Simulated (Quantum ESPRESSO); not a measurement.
# Mn2N: parallel and opposed starts

A self-consistent run ends on one state, which hangs on the start. Several orders of Mn2N are started in Quantum ESPRESSO and their energies compared.

Program: Quantum ESPRESSO 7.5. Level of theory: LDA; plane waves with GBRV 1.5 LDA potentials, no spin-orbit coupling. Results are calculated unless marked as measured.

This is a report of a sequence of runs, with most program output left out.

## 1. Set-up

It takes space group Pbcn (No. 60, orthorhombic). Conventional cell: a = 4.391 Å, b = 5.623 Å, c = 4.872 Å, α = 90.00°, β = 90.00°, γ = 90.00°. Nearest to Mn lie 3 N at 1.95 to 1.98 Å. Nearest to N lie 6 Mn at 1.95 to 1.98 Å. Farther neighbours and most contacts between anions are not listed.

The cell comes from Materials Project 2023-11-01, a database of computed structures, and need not be the stable phase.

## 2. Start 1: ferro ++++++++

The signs are those of the starting moments on the seeded atoms, the atoms that are given a moment.

Input file pw.in:

```
&CONTROL
  calculation = 'scf'
  prefix = 'pwscf'
  outdir = './tmp'
  pseudo_dir = './pseudo'
  disk_io = 'nowf'
/
&SYSTEM
  ibrav = 0
  nat = 12
  ntyp = 2
  ecutwfc = 40
  ecutrho = 280
  nbnd = 105
  occupations = 'smearing'
  smearing = 'fd'
  degauss = 0.00367493
  nspin = 2
  starting_magnetization(1) = 0.3
  starting_magnetization(2) = 0
/
&ELECTRONS
  conv_thr = 2.4d-08
  electron_maxstep = 150
  mixing_beta = 0.3
/
ATOMIC_SPECIES
Mn     54.9380 mn_lda_v1.5.uspp.F.UPF
N      14.0070 n_lda_v1.2.uspp.F.UPF
CELL_PARAMETERS angstrom
   4.3907080402    0.0000000000    0.0000000000
   0.0000000000    5.6229210903    0.0000000000
   0.0000000000    0.0000000000    4.8724692401
ATOMIC_POSITIONS crystal
Mn      0.7454643500    0.3765306000    0.0823664100
Mn      0.2454643500    0.1234694000    0.9176335900
Mn      0.7545356500    0.1234694000    0.5823664100
Mn      0.2545356500    0.3765306000    0.4176335900
Mn      0.7454643500    0.6234694000    0.5823664100
Mn      0.2454643500    0.8765306000    0.4176335900
Mn      0.7545356500    0.8765306000    0.0823664100
Mn      0.2545356500    0.6234694000    0.9176335900
N       0.0000000000    0.3721698000    0.7500000000
N       0.5000000000    0.1278302000    0.2500000000
N       0.0000000000    0.6278302000    0.2500000000
N       0.5000000000    0.8721698000    0.7500000000
K_POINTS automatic
4 4 4 0 0 0
```

Started as:

```bash
$ OMP_NUM_THREADS=1 mpirun -n 4 pw.x -nk 4 -in pw.in > pw.out
```

Elapsed: 2.6 min, on 4 MPI ranks of Arm Neoverse V1, shared host; peak memory 0.88 GiB.

Spin moment in the atom's sphere by atom:

```csv
atom,spin moment in the atom's sphere (μB)
Mn1,1.76
Mn2,1.76
Mn3,1.76
Mn4,1.76
Mn5,1.76
Mn6,1.76
Mn7,1.76
Mn8,1.76
N9,-0.10
N10,-0.10
N11,-0.10
N12,-0.10
```

This step gave:

* smearing term TS: 0.08455 eV
* magnetization: 15.33 μB
* absolute magnetization: 16.39 μB
* final state: ferromagnetic

Spin density in the ac plane at fractional y = 0.123, with atoms of Mn and N within 0.2 Å of it.

Ten even steps from '_' (-0.1 e/Å³) to '@' (3.1 e/Å³), each cell a mean:
```
__..++@@##::________________
__..==%%##::________________
____..----..________________
____________________..______
__________________::==::..__
________________..==@@##--__
________________..==%%%%--__
__________________..----..__
____________________________
____________________________
____________________________
____________________________
____________________________
______..____________________
____::==::..________________
```
Columns run along a (4.4 Å), rows up along c (4.9 Å). Atoms in or near the plane, at fractional coordinates: Mn at (0.25, 0.92), Mn at (0.75, 0.58), N at (0.50, 0.25).

Valence density in the ac plane at fractional y = 0.123, with atoms of Mn and N within 0.2 Å of it. It is the smooth field of the valence electrons, not physical close to the nuclei.

Ten steps, logarithmic in the rise over the least value, from '0' (0 e/Å³) to '9' (17 e/Å³), each cell a mean:
```
25999731000000
25899731000000
13687521011111
11233211134321
11111001368852
10000001589973
10000001489973
10000112368752
00011233334321
00012455532100
00012566642000
00012566642000
00112355431000
01344333221000
13687521110000
```
Columns run along a (4.4 Å), rows up along c (4.9 Å). Atoms in or near the plane, at fractional coordinates: Mn at (0.25, 0.92), Mn at (0.75, 0.58), N at (0.50, 0.25).

## 3. Run 2, typed as antiferro +−+++−−−

Input file pw.in:

```
&CONTROL
  calculation = 'scf'
  prefix = 'pwscf'
  outdir = './tmp'
  pseudo_dir = './pseudo'
  disk_io = 'nowf'
/
&SYSTEM
  ibrav = 0
  nat = 12
  ntyp = 3
  ecutwfc = 40
  ecutrho = 280
  nbnd = 87
  occupations = 'smearing'
  smearing = 'fd'
  degauss = 0.00367493
  nspin = 2
  starting_magnetization(1) = 0.3
  starting_magnetization(2) = -0.3
  starting_magnetization(3) = 0
/
&ELECTRONS
  conv_thr = 2.4d-08
  electron_maxstep = 150
  mixing_beta = 0.3
/
ATOMIC_SPECIES
Mn1    54.9380 mn_lda_v1.5.uspp.F.UPF
Mn2    54.9380 mn_lda_v1.5.uspp.F.UPF
N      14.0070 n_lda_v1.2.uspp.F.UPF
CELL_PARAMETERS angstrom
   4.3907080402    0.0000000000    0.0000000000
   0.0000000000    5.6229210903    0.0000000000
   0.0000000000    0.0000000000    4.8724692401
ATOMIC_POSITIONS crystal
Mn1     0.7454643500    0.3765306000    0.0823664100
Mn2     0.2454643500    0.1234694000    0.9176335900
Mn1     0.7545356500    0.1234694000    0.5823664100
Mn1     0.2545356500    0.3765306000    0.4176335900
Mn1     0.7454643500    0.6234694000    0.5823664100
Mn2     0.2454643500    0.8765306000    0.4176335900
Mn2     0.7545356500    0.8765306000    0.0823664100
Mn2     0.2545356500    0.6234694000    0.9176335900
N       0.0000000000    0.3721698000    0.7500000000
N       0.5000000000    0.1278302000    0.2500000000
N       0.0000000000    0.6278302000    0.2500000000
N       0.5000000000    0.8721698000    0.7500000000
K_POINTS automatic
4 4 4 0 0 0
```

Elapsed: 13 min, on 4 MPI ranks; peak memory 0.93 GiB.

Spin moment in the atom's sphere by atom:

```csv
atom,spin moment in the atom's sphere (μB)
Mn1,1.36
Mn2,-1.57
Mn3,1.57
Mn4,1.78
Mn5,1.57
Mn6,-1.36
Mn7,-1.78
Mn8,-1.57
N9,-0.02
N10,-0.01
N11,0.01
N12,0.02
```

Read from the output:

| Property | Result |
| --- | --- |
| smearing term TS | 0.1258 eV |
| magnetization | 0 μB |
| absolute magnetization | 14.81 μB |
| final state | antiferromagnetic |

Spin density in the ac plane at fractional y = 0.123, with atoms of Mn and N within 0.2 Å of it.

Ten even steps from '0' (-2.7 e/Å³) to '9' (2.7 e/Å³), each cell a mean:
```
44101345555555
44201445555555
44433445555555
55444455555555
55555555567655
55555555579865
55555555579865
55555555556655
55555555555555
55555555555555
55555555555555
55555555555555
55555555555555
54444555555555
44334445555555
```
Columns run along a (4.4 Å), rows up along c (4.9 Å). Atoms in or near the plane, at fractional coordinates: Mn at (0.25, 0.92), Mn at (0.75, 0.58), N at (0.50, 0.25).

Valence density in the ac plane at fractional y = 0.123, with atoms of Mn and N within 0.2 Å of it. It is the smooth field of the valence electrons, not physical close to the nuclei.

Values in e/Å³, 15 rows by 14 columns, each cell a mean:
```
 0  3 14 16 16  4  1  0  0  0  0  0  0  0
 0  2 12 16 14  3  1  0  0  0  0  0  0  0
 0  1  4  8  5  1  0  0  0  0  0  0  0  0
 0  0  1  1  1  0  0  0  0  1  1  1  0  0
 0  0  0  0  0  0  0  0  1  4  9  6  2  0
 0  0  0  0  0  0  0  0  2 11 16 16  5  1
 0  0  0  0  0  0  0  0  2 11 16 15  5  1
 0  0  0  0  0  0  0  0  1  4  8  6  2  0
 0  0  0  0  0  1  1  1  1  1  1  1  0  0
 0  0  0  0  1  1  2  2  2  1  0  0  0  0
 0  0  0  0  1  2  3  3  2  1  0  0  0  0
 0  0  0  0  1  2  3  3  2  1  0  0  0  0
 0  0  0  0  1  1  2  2  1  1  0  0  0  0
 0  0  1  1  1  1  1  1  1  0  0  0  0  0
 0  1  4  9  5  1  0  0  0  0  0  0  0  0
```
Columns run along a (4.4 Å), rows up along c (4.9 Å). Atoms in or near the plane, at fractional coordinates: Mn at (0.25, 0.92), Mn at (0.75, 0.58), N at (0.50, 0.25).

## 4. Start 3: antiferro +−+−+−−+

Edit pw.in of step 3 so:

```diff
@@ -39,3 +39,3 @@
 Mn1     0.7545356500    0.1234694000    0.5823664100
-Mn1     0.2545356500    0.3765306000    0.4176335900
+Mn2     0.2545356500    0.3765306000    0.4176335900
 Mn1     0.7454643500    0.6234694000    0.5823664100
@@ -43,3 +43,3 @@
 Mn2     0.7545356500    0.8765306000    0.0823664100
-Mn2     0.2545356500    0.6234694000    0.9176335900
+Mn1     0.2545356500    0.6234694000    0.9176335900
 N       0.0000000000    0.3721698000    0.7500000000
```

Wall time 13 min (4 MPI ranks); peak memory 0.91 GiB; 50 min of CPU time.

Spin moment in the atom's sphere by atom:

```csv
atom,spin moment in the atom's sphere (μB)
Mn1,1.40
Mn2,-1.40
Mn3,1.82
Mn4,-1.82
Mn5,1.60
Mn6,-1.60
Mn7,-1.96
Mn8,1.96
N9,-0.03
N10,0.03
N11,0.02
N12,-0.02
```

This step gave:

```
smearing term TS       : 0.1115 eV
magnetization          : 0 μB
absolute magnetization : 16.07 μB
final state            : antiferromagnetic
```

## 5. The states side by side

An order is kept where moments of 0.15 μB or more survive with the typed signs; meshes match where a doubled cell samples the same k points as the first cell.

Orders:

```csv
start,final state,typed order kept,energy over the lowest (meV a seeded atom),largest site moment (μB),net moment (μB a cell of the first run),mesh matched,CPU time (s)
ferro ++++++++,ferromagnetic,yes,0,1.757,15.33,yes,626.1
antiferro +-+++---,antiferromagnetic,yes,68.44,1.783,0.001056,yes,3039
antiferro +-+-+--+,antiferromagnetic,yes,37.64,1.955,0,yes,3007
```

## 6. Results

```yaml
lowest_state_found: ferromagnetic (from ferro ++++++++)
largest_site_moment: 1.76 μB
next_state_with_moments: antiferromagnetic, 37.6 meV a seeded atom higher
```

In words: Only these 3 starts were compared; other wavevectors, canted and longer-period orders were not. No Hubbard term acts here. In such compounds local and semilocal functionals without one often delocalise the d electrons, and can shrink or lose moments and miss the size, sign and order of the couplings.

[Logs and program files are shortened in this print: banners, set-up blocks, solver, clock and traceback lines can be left out without a mark of their own.]

[Logs are printed without paths, hosts, clocks, repeated set-up lines and the standing remarks that a program may print on its own settings, such as how far it seeks lower states.]

[Hosts, paths, dates, database ids (printed as entryN), source tags and the programs' standing remarks are cut or masked in the printed files.]

[Where a cell is said to come from a database of computed structures, the database is the Materials Project.]
